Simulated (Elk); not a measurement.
# Which kernel shows the exciton? All-electron spectra of SiC (F-43m)

Aim: the absorption spectrum of SiC (F-43m) from independent particles, RPA, two TDDFT kernels and the Bethe-Salpeter equation.

Method: PBE with a scissors shift, linear response and BSE, all-electron APW+lo, in Elk 11.2.3 (patched build).

## (1) The structure

The structure is cubic, space group F-43m (No. 216). Conventional cell: a = 4.358 Å, b = 4.358 Å, c = 4.358 Å, α = 90.00°, β = 90.00°, γ = 90.00°. Nearest to Si lie 4 C at 1.89 Å. C has 4 Si at 1.89 Å nearest. Farther neighbours are not listed.

The cell and positions come from the Crystallography Open Database and are kept as given unless a step says otherwise.

## (2) Ground state

Input file elk.in:

```
tasks
  0

xctype
  20

rgkmax
  8.5

gmaxvr
  18.0

lmaxapw
  10

lmaxo
  8

nxlo
  2

lorbcnd
  .true.

autolinengy
  .true.

tshift
  .false.

ngridk
  8 8 8

swidth
  0.0005

maxscl
  80

sppath
  './'

avec
  -0.0000000000 4.1177132256 4.1177132256
  4.1177132256 -0.0000000000 4.1177132256
  4.1177132256 4.1177132256 -0.0000000000

atoms
  2
  'Si.in'
  1
  0.0000000000 0.0000000000 0.0000000000
  'C.in'
  1
  0.2500000000 0.2500000000 0.2500000000
```

Launch:

```console
OMP_NUM_THREADS=4 elk > log
```

Numbers of over 12 decimals in the logs are rounded to 6 here.

Output:

```text
┌─────────────────────────┐
│ Elk code version 11.2.3 │
└─────────────────────────┘

All units are atomic (Hartree, Bohr, etc.)

┌─────────────────────────────────────────────────┐
│ Ground-state run starting from atomic densities │
└─────────────────────────────────────────────────┘

Lattice vectors :
  -0.000000000       4.117713226       4.117713226
   4.117713226      -0.000000000       4.117713226
   4.117713226       4.117713226      -0.000000000

Reciprocal lattice vectors :
 -0.7629459560      0.7629459560      0.7629459560
  0.7629459560     -0.7629459560      0.7629459560
  0.7629459560      0.7629459560     -0.7629459560

Unit cell volume      :    139.6362855
Brillouin zone volume :    1.776402262

Muffin-tin inner radius fraction :   0.1000000000E-01

Nuclei treated as point charges

Species : 1 (Si)
 parameters loaded from : Si.in
 name : silicon
 nuclear charge    :   -14.00000000
 electronic charge :    14.00000000
 atomic mass :    51196.73458
 muffin-tin radius :    1.933824342
 number of radial points in muffin-tin :    793
 inner part over the whole radius :   0.9908974876E-02
 number on inner part of muffin-tin    :    551
 approximate nuclear radius :   0.5963282101E-04
 number of mesh points to nuclear radius :    248
 atomic positions (lattice), magnetic fields (Cartesian) :
  1 :   0.00000000  0.00000000  0.00000000    0.00000000  0.00000000  0.00000000

Species : 2 (C)
 parameters loaded from : C.in
 name : carbon
 nuclear charge    :   -6.000000000
 electronic charge :    6.000000000
 atomic mass :    21894.16674
 muffin-tin radius :    1.582219916
 number of radial points in muffin-tin :    593
 inner part over the whole radius :   0.9834065151E-02
 number on inner part of muffin-tin    :    404
 approximate nuclear radius :   0.4747601631E-04
 number of mesh points to nuclear radius :    167
 atomic positions (lattice), magnetic fields (Cartesian) :
  1 :   0.25000000  0.25000000  0.25000000    0.00000000  0.00000000  0.00000000

Total number of atoms per unit cell :    2
Total muffin-tin volume :    46.88445179
 ratio of muffin-tin to unit cell volume :   0.3357612359

Spin treatment :
 spin-unpolarised

Number of Bravais lattice symmetries :   48
Number of crystal symmetries         :   24
Crystal has no inversion symmetry
Complex Hermitian eigensolver will be used

k-point grid :      8     8     8
k-point offset :    0.000000000       0.000000000       0.000000000
k-point set is reduced with full crystal symmetry group
Total number of k-points :       43

Muffin-tin radius times maximum |G+k| :    8.500000000
 using average radius
Maximum |G+k| for APW functions       :    4.834978956
Maximum (1/2)|G+k|²                   :    11.68851075
Maximum |G| for potential and density :    18.00000000
Constant for pseudocharge density :    9
 order of it for each species :   16  16
[...]
sum of occupied eigenvalues :     -177.27244312288
 electron kinetic            :      328.99311624927
 core electron kinetic       :      317.35663808104
 Coulomb                     :     -630.94652564389
 Coulomb potential           :     -470.00371281599
 nuclear-nuclear             :     -72.759634921885
 electron-nuclear            :     -648.13452016798
 Hartree                     :      89.947629445968
 Madelung                    :     -395.94466923590
 xc potential                :     -36.261846556152
 exchange                    :     -25.748657120033
 correlation                 :    -0.762358
 electron entropic           :    -0.97914197043295E-12
 total energy                :     -328.46442408272

Difference between fixed linearisation and Fermi energies (dlefe) :  -0.1622932604

Density of states at Fermi energy :   0.2000010407E-06
 (states/Hartree/unit cell)

Estimated indirect band gap :   0.1353210586
 from k-point 1 to k-point 27
Estimated direct band gap   :   0.2276025449
 at k-point 27

Charges :
 core                        :    12.00000000
 valence                     :    8.000000000
 interstitial                :    3.166903130
 muffin-tins (core leakage)
  species : 1 (Si)
   atom 1                    :    11.49695030     (  0.5491450391E-02)
  species : 2 (C)
   atom 1                    :    5.336146574     (  0.2404648359E-04)
 total in muffin-tins        :    16.83309687
 total calculated charge     :    19.99456186
 total charge                :    20.00000000
 error                       :   0.5438143177E-02

[... loops left out ...]

┌──────────────────┐
│ Loop number : 15 │
└──────────────────┘

Energies :
 Fermi                       :     0.318444
 sum of occupied eigenvalues :     -175.15016900779
 electron kinetic            :      328.86111948915
 core electron kinetic       :      317.28679368713
 Coulomb                     :     -630.64683661218
 Coulomb potential           :     -469.98595597058
 nuclear-nuclear             :     -72.759634921885
 electron-nuclear            :     -647.50818980049
 Hartree                     :      89.620988110200
 Madelung                    :     -395.65385862689
 xc potential                :     -34.025332526354
 exchange                    :     -25.594907407513
 correlation                 :    -0.773761
 electron entropic           :    -0.97899418737168E-12
 total energy                :     -328.15438556957

Difference between fixed linearisation and Fermi energies (dlefe) :  -0.1746317627

Density of states at Fermi energy :   0.2000009856E-06
 (states/Hartree/unit cell)

Estimated indirect band gap :   0.4987954182E-01
 from k-point 1 to k-point 27
Estimated direct band gap   :   0.1670439354
 at k-point 27

Charges :
 core                        :    12.00000000
 valence                     :    8.000000000
 interstitial                :    3.432928911
 muffin-tins (core leakage)
  species : 1 (Si)
   atom 1                    :    11.73851316     (  0.5258778650E-02)
  species : 2 (C)
   atom 1                    :    4.828557926     (  0.2506233648E-04)
 total in muffin-tins        :    16.56707109
 total calculated charge     :    19.99476283
 total charge                :    20.00000000
 error                       :   0.5237171131E-02

┌──────────────────────────────┐
│ Self-consistent loop stopped │
└──────────────────────────────┘

Warning : core states of species 1 leak from the muffin-tin :   0.5258778650E-02

Wrote STATE.OUT
```

Run time: 26 s. Hardware: 4 threads of Arm Neoverse V1, shared host; peak memory 0.12 GiB; 95 s of CPU time.

Gap 1.36 eV, least direct gap 4.55 eV on this mesh.

## (3) TB09 potential

The TB09 potential is fitted to give wider gaps than a GGA at the cost of a density functional; the difference of the two least direct gaps sets the scissors shift.

elk.in: that of step 2 with these lines changed.

```diff
@@ -4,3 +4,3 @@
 xctype
-  20
+  100 208 12
 
@@ -18,9 +18,3 @@
 
-nxlo
-  2
-
 lorbcnd
-  .true.
-
-autolinengy
   .true.
@@ -37,3 +31,12 @@
 maxscl
-  80
+  35
+
+mixtype
+  3
+
+epspot
+  1.e-5
+
+epsengy
+  1.0
```

Launch:

```console
OMP_NUM_THREADS=4 elk > log
```

Output:

```text
┌─────────────────────────┐
│ Elk code version 11.2.3 │
└─────────────────────────┘

All units are atomic (Hartree, Bohr, etc.)

┌─────────────────────────────────────────────────┐
│ Ground-state run starting from atomic densities │
└─────────────────────────────────────────────────┘

Lattice vectors :
  -0.000000000       4.117713226       4.117713226
   4.117713226      -0.000000000       4.117713226
   4.117713226       4.117713226      -0.000000000

Reciprocal lattice vectors :
 -0.7629459560      0.7629459560      0.7629459560
[...]
muffin-tins (core leakage)
  species : 1 (Si)
   atom 1                    :    11.68487104     (  0.4554319132E-02)
  species : 2 (C)
   atom 1                    :    4.864946271     (  0.2136067529E-04)
 total in muffin-tins        :    16.54981731
 total calculated charge     :    19.99549204
 total charge                :    20.00000000
 error                       :   0.4507956393E-02

Tran-Blaha '09 constant c :    1.206563909

┌──────────────────────────────┐
│ Self-consistent loop stopped │
└──────────────────────────────┘

Warning : core states of species 1 leak from the muffin-tin :   0.4554319132E-02

Wrote STATE.OUT
[key lines of the parts left out:]
total energy                :     -301.64993058692
```

Elapsed: 66 s, on 4 threads; peak memory 0.12 GiB.

Gap 2.34 eV, least direct gap 5.35 eV on this mesh. The potential's own target was not met, but the gap had settled. The shift taken is 0.807 eV.

## (4) Shifted mesh for spectra

Spectra converge faster on a mesh shifted off the symmetry points, so the states are solved again there.

elk.in: that of step 3 with these lines changed.

```diff
@@ -4,3 +4,3 @@
 xctype
-  100 208 12
+  20
 
@@ -18,3 +18,9 @@
 
+nxlo
+  2
+
 lorbcnd
+  .true.
+
+autolinengy
   .true.
@@ -25,3 +31,3 @@
 ngridk
-  8 8 8
+  4 4 4
 
@@ -31,12 +37,9 @@
 maxscl
-  35
+  80
 
-mixtype
-  3
+vkloff
+  0.05 0.15 0.25
 
-epspot
-  1.e-5
-
-epsengy
-  1.0
+nempty
+  10
```

Launch:

```console
OMP_NUM_THREADS=4 elk > log
```

Output:

```text
┌─────────────────────────┐
│ Elk code version 11.2.3 │
└─────────────────────────┘

All units are atomic (Hartree, Bohr, etc.)

┌─────────────────────────────────────────────────┐
│ Ground-state run starting from atomic densities │
└─────────────────────────────────────────────────┘

Lattice vectors :
  -0.000000000       4.117713226       4.117713226
   4.117713226      -0.000000000       4.117713226
   4.117713226       4.117713226      -0.000000000

Reciprocal lattice vectors :
 -0.7629459560      0.7629459560      0.7629459560
[...]
interstitial                :    3.428699852
 muffin-tins (core leakage)
  species : 1 (Si)
   atom 1                    :    11.73829658     (  0.5257969164E-02)
  species : 2 (C)
   atom 1                    :    4.833003572     (  0.2507780236E-04)
 total in muffin-tins        :    16.57130015
 total calculated charge     :    19.99475991
 total charge                :    20.00000000
 error                       :   0.5240091017E-02

┌──────────────────────────────┐
│ Self-consistent loop stopped │
└──────────────────────────────┘

Warning : core states of species 1 leak from the muffin-tin :   0.5257969164E-02

Wrote STATE.OUT
[key lines of the parts left out:]
total energy                :     -328.15180484048
```

The job ended after 38 s (4 threads; peak memory 0.13 GiB; 2.4 min of CPU time).

Gap 1.52 eV, least direct gap 4.64 eV on this mesh.

## (5) Independent particles

The simplest spectrum: a sum over transitions, no local fields.

elk.in: that of step 4 with these lines changed.

```diff
@@ -1,3 +1,4 @@
 tasks
-  0
+  120
+  121
 
@@ -33,8 +34,2 @@
 
-swidth
-  0.0005
-
-maxscl
-  80
-
 vkloff
@@ -44,2 +39,20 @@
   10
+
+swidth
+  0.00551
+
+scissor
+  0.02965
+
+gmaxrf
+  2.5
+
+wplot
+  287 100 0
+  0.0 0.5274
+
+optcomp
+  1 1
+  2 2
+  3 3
```

Launch:

```console
OMP_NUM_THREADS=4 elk > log
```

Output:

```text
┌─────────────────────────────────┐
│ Elk code version 11.2.3 started │
└─────────────────────────────────┘

Info(readinput): the functional depends on the density's gradient
 muffin-tin radial points multiplied by    2.00000
 (not where nrmtscf is given)

┌────────────────────┐
│ Current task : 120 │
└────────────────────┘
Info(checkmt): changed muffin-tin radius of species 1 (Si) from   2.2000 to   1.9338
Info(checkmt): changed muffin-tin radius of species 2 (C) from   1.8000 to   1.5822

Warning(linengy): could not find 1 linearisation energies in s.c. loop 1

Info(genpmat): 1 of 64 k-points
Info(genpmat): 2 of 64 k-points
[... further progress lines ...]

Info(writepmat):
 momentum matrix elements written to file PMAT.OUT

┌────────────────────┐
│ Current task : 121 │
└────────────────────┘
Info(dielectric): 1 of 64 k-points
Info(dielectric): 2 of 64 k-points
[... further progress lines ...]

Info(dielectric):
 dielectric tensor written to EPSILON_ij.OUT
 optical conductivity written to SIGMA_ij.OUT
 for components
  i = 1, j = 1
  i = 2, j = 2
  i = 3, j = 3

┌──────────────────┐
│ Elk code stopped │
└──────────────────┘
```

Elapsed: 1.1 s, on 4 threads; peak memory 0.08 GiB; 3.5 s of CPU time.

ε(0) = 7.69, tallest peak 34.0 at 7.30 eV.

## (6) RPA with local fields

Local fields come in through the Hartree kernel.

elk.in: that of step 5 with these lines changed.

```diff
@@ -1,4 +1,3 @@
 tasks
-  120
-  121
+  320
 
@@ -47,3 +46,3 @@
 gmaxrf
-  2.5
+  1.5
 
@@ -57,2 +56,5 @@
   3 3
+
+fxctype
+  1
```

Launch:

```console
OMP_NUM_THREADS=4 elk > log
```

Output:

```text
┌─────────────────────────────────┐
│ Elk code version 11.2.3 started │
└─────────────────────────────────┘

Info(readinput): the functional depends on the density's gradient
 muffin-tin radial points multiplied by    2.00000
 (not where nrmtscf is given)

┌────────────────────┐
│ Current task : 320 │
└────────────────────┘
Info(checkmt): changed muffin-tin radius of species 1 (Si) from   2.2000 to   1.9338
Info(checkmt): changed muffin-tin radius of species 2 (C) from   1.8000 to   1.5822

Warning(linengy): could not find 1 linearisation energies in s.c. loop 1
Info(tddftlr): 1 of 64 k-points
Info(tddftlr): 2 of 64 k-points
[... further progress lines ...]

Info(tddftlr):
 Dielectric tensor written to EPSILON_TDDFT_ij.OUT
 Inverse written to EPSINV_TDDFT_ij.OUT
 Macroscopic part written to EPSM_TDDFT_ij.OUT
 for components
  i = 1, j = 1
  i = 2, j = 2
  i = 3, j = 3

 Faraday angle parameters Δδ and Δβ written to FARADAY.OUT
 MOKE Kerr angle written to KERR_TDDFT.OUT
 Magnetic linear dichroism (MLD) spectrum written to MLD.OUT

 Note that the q-vector is zero and therefore the head of the
 tensor is a 3 × 3 matrix and the wings are 3 × ngrf matrices

┌──────────────────┐
│ Elk code stopped │
└──────────────────┘
```

It took 1.6 s on 4 threads; peak memory 0.09 GiB; 5.4 s of CPU time.

ε(0) = 7.34, tallest peak 33.8 at 7.35 eV.

## (7) Bootstrap kernel

The bootstrap kernel is long-ranged and tied to the screening, and can bind an exciton.

elk.in: that of step 6 with these lines changed.

```diff
@@ -58,3 +58,3 @@
 fxctype
-  1
+  210
```

Launch:

```console
OMP_NUM_THREADS=4 elk > log
```

Output:

```text
┌─────────────────────────────────┐
│ Elk code version 11.2.3 started │
└─────────────────────────────────┘

Info(readinput): the functional depends on the density's gradient
 muffin-tin radial points multiplied by    2.00000
 (not where nrmtscf is given)

┌────────────────────┐
│ Current task : 320 │
└────────────────────┘
Info(checkmt): changed muffin-tin radius of species 1 (Si) from   2.2000 to   1.9338
Info(checkmt): changed muffin-tin radius of species 2 (C) from   1.8000 to   1.5822

Warning(linengy): could not find 1 linearisation energies in s.c. loop 1
[...]
Info(tddftlr): done 10 bootstrap iterations
 head of matrix v⁻¹⸍² f_xc v⁻¹⸍² :   0.1151248941
  multiplied by -4π gives α :   -1.446702086

Info(tddftlr):
 Dielectric tensor written to EPSILON_TDDFT_ij.OUT
 Inverse written to EPSINV_TDDFT_ij.OUT
 Macroscopic part written to EPSM_TDDFT_ij.OUT
 for components
  i = 1, j = 1
  i = 2, j = 2
  i = 3, j = 3

 Faraday angle parameters Δδ and Δβ written to FARADAY.OUT
 MOKE Kerr angle written to KERR_TDDFT.OUT
 Magnetic linear dichroism (MLD) spectrum written to MLD.OUT

 Note that the q-vector is zero and therefore the head of the
 tensor is a 3 × 3 matrix and the wings are 3 × ngrf matrices

┌──────────────────┐
│ Elk code stopped │
└──────────────────┘
```

Wall time 1.6 s (4 threads); peak memory 0.09 GiB; 5.5 s of CPU time.

ε(0) = 8.13, tallest peak 38.7 at 7.10 eV.

## (8) Adiabatic LDA kernel

A local kernel lacks the 1/q² term that binds excitons in a solid.

elk.in: that of step 7 with these lines changed.

```diff
@@ -58,3 +58,3 @@
 fxctype
-  210
+  3
```

Launch:

```console
OMP_NUM_THREADS=4 elk > log
```

Output:

```text
┌─────────────────────────────────┐
│ Elk code version 11.2.3 started │
└─────────────────────────────────┘

Info(readinput): the functional depends on the density's gradient
 muffin-tin radial points multiplied by    2.00000
 (not where nrmtscf is given)

┌────────────────────┐
│ Current task : 320 │
└────────────────────┘
Info(checkmt): changed muffin-tin radius of species 1 (Si) from   2.2000 to   1.9338
Info(checkmt): changed muffin-tin radius of species 2 (C) from   1.8000 to   1.5822

Warning(linengy): could not find 1 linearisation energies in s.c. loop 1
Info(tddftlr): 1 of 64 k-points
Info(tddftlr): 2 of 64 k-points
[... further progress lines ...]

Info(tddftlr):
 Dielectric tensor written to EPSILON_TDDFT_ij.OUT
 Inverse written to EPSINV_TDDFT_ij.OUT
 Macroscopic part written to EPSM_TDDFT_ij.OUT
 for components
  i = 1, j = 1
  i = 2, j = 2
  i = 3, j = 3

 Faraday angle parameters Δδ and Δβ written to FARADAY.OUT
 MOKE Kerr angle written to KERR_TDDFT.OUT
 Magnetic linear dichroism (MLD) spectrum written to MLD.OUT

 Note that the q-vector is zero and therefore the head of the
 tensor is a 3 × 3 matrix and the wings are 3 × ngrf matrices

┌──────────────────┐
│ Elk code stopped │
└──────────────────┘
```

Run time: 2.2 s. Hardware: 4 threads; peak memory 0.09 GiB.

ε(0) = 7.45, tallest peak 33.9 at 7.35 eV.

## (9) Inverse dielectric matrix

The static inverse dielectric matrix screens the electron-hole attraction in the next steps.

elk.in: that of step 8 with these lines changed.

```diff
@@ -1,3 +1,3 @@
 tasks
-  320
+  180
 
@@ -46,3 +46,3 @@
 gmaxrf
-  1.5
+  2.5
 
@@ -56,5 +56,2 @@
   3 3
-
-fxctype
-  3
```

Launch:

```console
OMP_NUM_THREADS=4 elk > log
```

Output:

```text
┌─────────────────────────────────┐
│ Elk code version 11.2.3 started │
└─────────────────────────────────┘

Info(readinput): the functional depends on the density's gradient
 muffin-tin radial points multiplied by    2.00000
 (not where nrmtscf is given)

┌────────────────────┐
│ Current task : 180 │
└────────────────────┘
Info(checkmt): changed muffin-tin radius of species 1 (Si) from   2.2000 to   1.9338
Info(checkmt): changed muffin-tin radius of species 2 (C) from   1.8000 to   1.5822

Warning(linengy): could not find 1 linearisation energies in s.c. loop 1

Info(epsinv): 1 of 10 q-points
Info(epsinv): 2 of 10 q-points
[... further progress lines ...]

Info(writeepsinv):
 inverse RPA dielectric function, ϵ⁻¹(G,G',q,w), written to EPSINV.OUT

┌──────────────────┐
│ Elk code stopped │
└──────────────────┘
```

Wall time 17 s (4 threads); peak memory 0.09 GiB.

[end of part 1 of 2]

[Paths, hosts, dates, memory and timing lines, banners, echoed tables and standing remarks are left out of the program output.]

[Logs are printed without paths, hosts, clocks, repeated set-up lines and the standing remarks that a program may print on its own settings, such as how far it seeks lower states.]

[Runs of the session that timed out or met a known fault of the program may be left out.]

[Hosts, paths, dates, database ids (printed as entryN), source tags and the programs' standing remarks are cut or masked in the printed files.]
